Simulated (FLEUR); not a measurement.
# How the functional moves the magnetism of EuO, part 4 of 4

How far do the magnetic results of EuO hang on the functional?

FLEUR MaX-R8.1; several functionals, all with U = 6.7 eV, J = 0.7 eV on Eu f; all-electron FLAPW, Dirac cores, scalar-relativistic bands.

So far, largest spin moment in the muffin-tin sphere (μB): step 2 (rung 1 (LDA (VWN)), start ferro +, LDA LAPW, FLEUR) 6.94; step 8 (rung 4 (revPBE), start ferro +, revPBE LAPW, FLEUR) 6.96; step 9 (rung 4 (revPBE), start antiferro q=(0,1/2,1/2) +-, revPBE LAPW, FLEUR) 6.93; step 10 (rung 5 (Wu-Cohen GGA), start ferro +, Wu-Cohen LAPW, FLEUR) 6.95; step 11 (rung 5 (Wu-Cohen GGA), start antiferro q=(0,1/2,1/2) +-, Wu-Cohen LAPW, FLEUR) 6.92.

## Step 12: Set 6 (PW91), start ferro +

Level of this step: PW91 with U = 6.7 eV, J = 0.7 eV on Eu f; all-electron FLAPW, Dirac cores, scalar-relativistic bands (FLEUR).

The k list default-1 (kpts.xml, not shown) is a Γ-centred 8×8×8 mesh.

The input, inp.xml:

```
<?xml version="1.0" encoding="UTF-8" standalone="no"?>
<fleurInput fleurInputVersion="0.39">
   <comment>
      EuO
   </comment>
   <calculationSetup>
      <cutoffs Kmax="3.6" Gmax="10.8" GmaxXC="10.8" numbands="0"/>
      <scfLoop itmax="130" minDistance="0.0001" maxIterBroyd="15" imix="Anderson" alpha="0.05" precondParam="0.0" spinf="2.0" sdNocoIR="T"/>
      <coreElectrons ctail="T" frcor="F" kcrel="0" coretail_lmax="0"/>
      <xcFunctional name="pw91" relativisticCorrections="F"/>
      <magnetism jspins="2"/>
      <soc l_soc="F" theta="0.0" phi="0.0" spav="F"/>
      <expertModes spex="0" secvar="F"/>
      <geometryOptimization l_f="F" forcealpha="1.0" forcemix="BFGS" epsdisp="0.00001" epsforce="0.00001"/>
      <ldaU l_linMix="F" mixParam="0.05" spinf="1.0"/>
   </calculationSetup>
   <cell>
      <bzIntegration valenceElectrons="23.0" mode="hist" fermiSmearingEnergy="0.00110248">
         <kPointListSelection listName="default-1"/>
         <xi:include xmlns:xi="http://www.w3.org/2001/XInclude" href="kpts.xml"> </xi:include>
      </bzIntegration>
      <xi:include xmlns:xi="http://www.w3.org/2001/XInclude" href="sym.xml"> </xi:include>
      <bulkLattice scale="1.0">
         <bravaisMatrix>
            <row-1>    0.0000000000000000     4.8602811061649698     4.8602811061649698</row-1>
            <row-2>    4.8602811061649698     0.0000000000000000     4.8602811061649698</row-2>
            <row-3>    4.8602811061649698     4.8602811061649698     0.0000000000000000</row-3>
         </bravaisMatrix>
      </bulkLattice>
   </cell>
   <atomSpecies>
      <species name="Europium (7.000" element="Eu" atomicNumber="63">
         <mtSphere radius="2.8" gridPoints="925" logIncrement="0.014"/>
         <atomicCutoffs lmax="10" lnonsphr="8"/>
         <electronConfig flipSpins="F">
            <coreConfig>(1s1/2) (2s1/2) (2p1/2) (2p3/2) (3s1/2) (3p1/2) (3p3/2) (4s1/2) (3d3/2) (3d5/2) (4p1/2) (4p3/2) (4d3/2) (4d5/2)</coreConfig>
            <valenceConfig>(5s1/2) (5p1/2) (5p3/2) (6s1/2) (4f5/2) (4f7/2)</valenceConfig>
            <stateOccupation state="(4f5/2)" spinUp="3.0" spinDown="0.0"/>
            <stateOccupation state="(4f7/2)" spinUp="4.0" spinDown="0.0"/>
         </electronConfig>
         <energyParameters s="6" p="6" d="5" f="4"/>
         <ldaU l="3" U="6.7" J="0.7" l_amf="F"/>
         <lo type="SCLO" l="0" n="5" eDeriv="0"/>
         <lo type="SCLO" l="1" n="5" eDeriv="0"/>
      </species>
      <species name="Oxygen (O)" element="O" atomicNumber="8">
         <mtSphere radius="1.71" gridPoints="565" logIncrement="0.019"/>
         <atomicCutoffs lmax="6" lnonsphr="4"/>
         <electronConfig flipSpins="F">
            <coreConfig>(1s1/2)</coreConfig>
            <valenceConfig>(2s1/2) (2p1/2) (2p3/2)</valenceConfig>
            <stateOccupation state="(2p1/2)" spinUp="0.666667" spinDown="0.666667"/>
            <stateOccupation state="(2p3/2)" spinUp="1.333333" spinDown="1.333333"/>
         </electronConfig>
         <energyParameters s="2" p="2" d="3" f="4"/>
      </species>
   </atomSpecies>
   <atomGroups>
      <atomGroup species="Europium (7.000">
         <relPos label="                   1">.0000000000 .0000000000 .0000000000</relPos>
         <force calculate="T" relaxXYZ="TTT"/>
      </atomGroup>
      <atomGroup species="Oxygen (O)">
         <relPos label="                   2">1.000/2.000 1.000/2.000 1.000/2.000</relPos>
         <force calculate="T" relaxXYZ="TTT"/>
      </atomGroup>
   </atomGroups>
   <output dos="F" band="F" slice="F">
      <bandDOS minEnergy="-.5*Htr" maxEnergy="0.5*Htr" sigma="0.015" storeEVData="T"/>
      <plotting iplot="0" polar="F">
         <plot TwoD="T" vec1="  1.0  0.0  0.0" vec2="  0.0  1.0  0.0" vec3="  0.0  0.0  1.0" zero="  0.0  0.0  0.0" file="plot"/>
      </plotting>
      <moessbauerParams electricFieldGradient="F" isomerShift="F" coreHyperfine="F" valenceHyperfine="F"/>
   </output>
</fleurInput>
```

The input, crystal.txt:

```
EuO
&input film=F cartesian=F /
0.00000000000  2.57195000000  2.57195000000
2.57195000000  0.00000000000  2.57195000000
2.57195000000  2.57195000000  0.00000000000
1.8897261246
1.0 1.0 1.0

2
63 0.00000000000  0.00000000000  0.00000000000 : 7.000
8 0.50000000000  0.50000000000  0.50000000000

&kpt div1=8 div2=8 div3=8 gamma=T /
```

Started as:

```console
$ OMP_NUM_THREADS=1 inpgen -f crystal.txt > inpgen.log  # inp.xml is then edited as shown
$ OMP_NUM_THREADS=1 mpirun -n 2 fleur_MPI > fleur.log
```

Log:

```text
[banner, memory and clock lines left out]
Welcome to FLEUR        (www.flapw.de)
      MaX-Release 8.1          (www.max-centre.eu)

 ========== k-point set info ==========
 Selected k-point list: default-1
 k-point list type: mesh
 0 x 0 x 0
 Number of k points: 30

 [... set-up left out ...]
 no density matrix found ... skipping LDA+U
 Reset of history
 Iteration:     1   Distance:      51.42215344 me/bohr^3
 Iteration:     2   Distance:      15.88033688 me/bohr^3
 Iteration:     3   Distance:      13.29454924 me/bohr^3
 Iteration:     4   Distance:      21.65942208 me/bohr^3
[...]
[... left out ...]
            <freeEnergy value="-10929.1820963464"/>
            <extrapolationTo0K value="-10929.1820961585"/>
         </totalEnergy>
         [... left out ...]
         <ldaUDensityMatrixConvergence>
            <distance spin="1" distance="0.000001"/>
            <distance spin="2" distance="0.000000"/>
         </ldaUDensityMatrixConvergence>
         <densityConvergence units="me/bohr^3">
            <chargeDensity spin="1" distance="0.0000477518"/>
            <chargeDensity spin="2" distance="0.0000476007"/>
            <overallChargeDensity distance="0.0000487837"/>
            <spinDensity distance="0.0000819284"/>
         </densityConvergence>
      </iteration>
```

It took 17 s on 2 MPI ranks of Intel Xeon Platinum 8488C (Sapphire Rapids), shared host; peak memory 0.16 GiB; 34 s of CPU time.

Numbers from this step:

* free energy: -297398.1954 eV
* program's band gap on this mesh (in a metal only a level spacing): 0.3233 eV
* magnetization: 7 μB
* final state: ferromagnetic, with opposed induced moments
* largest moment: 6.952 μB

The largest moment is that of set 5, at 0.93 times its CPU time.

## Step 13: Set 6 (PW91), start antiferro q=(0,1/2,1/2) +-

The k list default-1 (kpts.xml, not shown) is a Γ-centred 8×4×8 mesh.

inp.xml: that of step 12 with these lines changed.

```diff
@@ -17,3 +17,3 @@
    <cell>
-      <bzIntegration valenceElectrons="23.0" mode="hist" fermiSmearingEnergy="0.00110248">
+      <bzIntegration valenceElectrons="46.0" mode="hist" fermiSmearingEnergy="0.00110248">
          <kPointListSelection listName="default-1"/>
@@ -25,4 +25,4 @@
             <row-1>    0.0000000000000000     4.8602811061649698     4.8602811061649698</row-1>
-            <row-2>    4.8602811061649698     0.0000000000000000     4.8602811061649698</row-2>
-            <row-3>    4.8602811061649698     4.8602811061649698     0.0000000000000000</row-3>
+            <row-2>    9.7205622123299396     0.0000000000000000     9.7205622123299396</row-2>
+            <row-3>    9.7205622123299396     4.8602811061649698     4.8602811061649698</row-3>
          </bravaisMatrix>
@@ -39,2 +39,16 @@
             <stateOccupation state="(4f7/2)" spinUp="4.0" spinDown="0.0"/>
+         </electronConfig>
+         <energyParameters s="6" p="6" d="5" f="4"/>
+         <ldaU l="3" U="6.7" J="0.7" l_amf="F"/>
+         <lo type="SCLO" l="0" n="5" eDeriv="0"/>
+         <lo type="SCLO" l="1" n="5" eDeriv="0"/>
+      </species>
+      <species name="Europium (-7.000" element="Eu" atomicNumber="63">
+         <mtSphere radius="2.8" gridPoints="925" logIncrement="0.014"/>
+         <atomicCutoffs lmax="10" lnonsphr="8"/>
+         <electronConfig flipSpins="F">
+            <coreConfig>(1s1/2) (2s1/2) (2p1/2) (2p3/2) (3s1/2) (3p1/2) (3p3/2) (4s1/2) (3d3/2) (3d5/2) (4p1/2) (4p3/2) (4d3/2) (4d5/2)</coreConfig>
+            <valenceConfig>(5s1/2) (5p1/2) (5p3/2) (6s1/2) (4f5/2) (4f7/2)</valenceConfig>
+            <stateOccupation state="(4f5/2)" spinUp="0.0" spinDown="3.0"/>
+            <stateOccupation state="(4f7/2)" spinUp="0.0" spinDown="4.0"/>
          </electronConfig>
@@ -62,4 +76,12 @@
       </atomGroup>
+      <atomGroup species="Europium (-7.000">
+         <relPos label="                   2">.0000000000 1.000/2.000 .0000000000</relPos>
+         <force calculate="T" relaxXYZ="TTT"/>
+      </atomGroup>
       <atomGroup species="Oxygen (O)">
-         <relPos label="                   2">1.000/2.000 1.000/2.000 1.000/2.000</relPos>
+         <relPos label="                   3">1.000/2.000 .0000000000 1.000/2.000</relPos>
+         <force calculate="T" relaxXYZ="TTT"/>
+      </atomGroup>
+      <atomGroup species="Oxygen (O)">
+         <relPos label="                   4">1.000/2.000 1.000/2.000 1.000/2.000</relPos>
          <force calculate="T" relaxXYZ="TTT"/>
```

The input, crystal.txt:

```
EuO
&input film=F cartesian=F /
0.00000000000  2.57195000000  2.57195000000
5.14390000000  0.00000000000  5.14390000000
5.14390000000  2.57195000000  2.57195000000
1.8897261246
1.0 1.0 1.0

4
63 0.00000000000  0.00000000000  0.00000000000 : 7.000
63 0.00000000000  0.50000000000  0.00000000000 : -7.000
8 0.50000000000  0.00000000000  0.50000000000
8 0.50000000000  0.50000000000  0.50000000000

&kpt div1=8 div2=4 div3=8 gamma=T /
```

Log:

```text
[banner, memory and clock lines left out]
Welcome to FLEUR        (www.flapw.de)
      MaX-Release 8.1          (www.max-centre.eu)

 ========== k-point set info ==========
 Selected k-point list: default-1
 k-point list type: mesh
 8 x 4 x 8
 Number of k points: 78

 [... set-up left out ...]
 no density matrix found ... skipping LDA+U
 Reset of history
 Iteration:     1   Distance:      53.39139399 me/bohr^3
 Iteration:     2   Distance:      18.13426632 me/bohr^3
 Iteration:     3   Distance:      14.06099285 me/bohr^3
 Iteration:     4   Distance:      11.35275224 me/bohr^3
[...]
[... left out ...]
            <freeEnergy value="-21858.3626334263"/>
            <extrapolationTo0K value="-21858.3626334263"/>
         </totalEnergy>
         [... left out ...]
         <ldaUDensityMatrixConvergence>
            <distance spin="1" distance="0.000001"/>
            <distance spin="2" distance="0.000001"/>
         </ldaUDensityMatrixConvergence>
         <densityConvergence units="me/bohr^3">
            <chargeDensity spin="1" distance="0.0000370819"/>
            <chargeDensity spin="2" distance="0.0000370818"/>
            <overallChargeDensity distance="0.0000495776"/>
            <spinDensity distance="0.0000551571"/>
         </densityConvergence>
      </iteration>
```

Run time: 2 min. Hardware: 2 MPI ranks; peak memory 0.3 GiB; 4.1 min of CPU time.

Read from the output:

* free energy: -594796.3483 eV
* program's band gap on this mesh (in a metal only a level spacing): 0.7694 eV
* magnetization: 0 μB
* final state: antiferromagnetic
* largest moment: 6.923 μB

This start lies +21.2 meV a seeded atom from the first, a change of -1.9 meV since set 5; its largest moment is 6.92 μB.

## Step 14: The sets together

List, by row:

```tsv
set	functional	state from the first start	state from the second start	second less first (meV a seeded atom)	moment, first (μB)	moment, second (μB)	CPU time (s), all starts
1	LDA (VWN)	ferromagnetic	antiferromagnetic	22.04	6.944	6.912	275.9
2	PBE	ferromagnetic	antiferromagnetic	21.8	6.952	6.923	298.2
3	PBEsol	ferromagnetic	antiferromagnetic	24.64	6.948	6.917	286.4
4	revPBE	ferromagnetic	antiferromagnetic	22.44	6.956	6.928	297.7
5	Wu-Cohen GGA	ferromagnetic	antiferromagnetic	23.11	6.947	6.916	287
6	PW91	ferromagnetic	antiferromagnetic	21.21	6.952	6.923	278
```

## Step 15: Results

```yaml
range_of_the_moment_in_the_table_first_start: 6.94 to 6.96 μB
range_of_cpu_time: 4.6 min to 5 min
range_of_the_energy_difference: 21.2 to 24.6 meV a seeded atom
```

In words: For the first start the functionals, all with the same U, give moments from 6.94 to 6.96 μB and energy differences from 21.2 to 24.6 meV a seeded atom, so the choice is one of physics, not of convergence; all use the same cell, so differences in their own lattice constants don't enter. The first start ends lower on every set. Differences are of free energies, so a wide smearing enters them. The f shell is half filled, so the spin-only picture is fair.

[Logs and program files are shortened in this print: banners, set-up blocks, solver, clock and traceback lines can be left out without a mark of their own.]

[Logs are printed without paths, hosts, clocks, repeated set-up lines and the standing remarks that a program may print on its own settings, such as how far it seeks lower states.]

[Hosts, paths, dates, database ids (printed as entryN), source tags and the programs' standing remarks are cut or masked in the printed files.]

[Where a cell is said to come from a database of computed structures, the database is the Materials Project.]
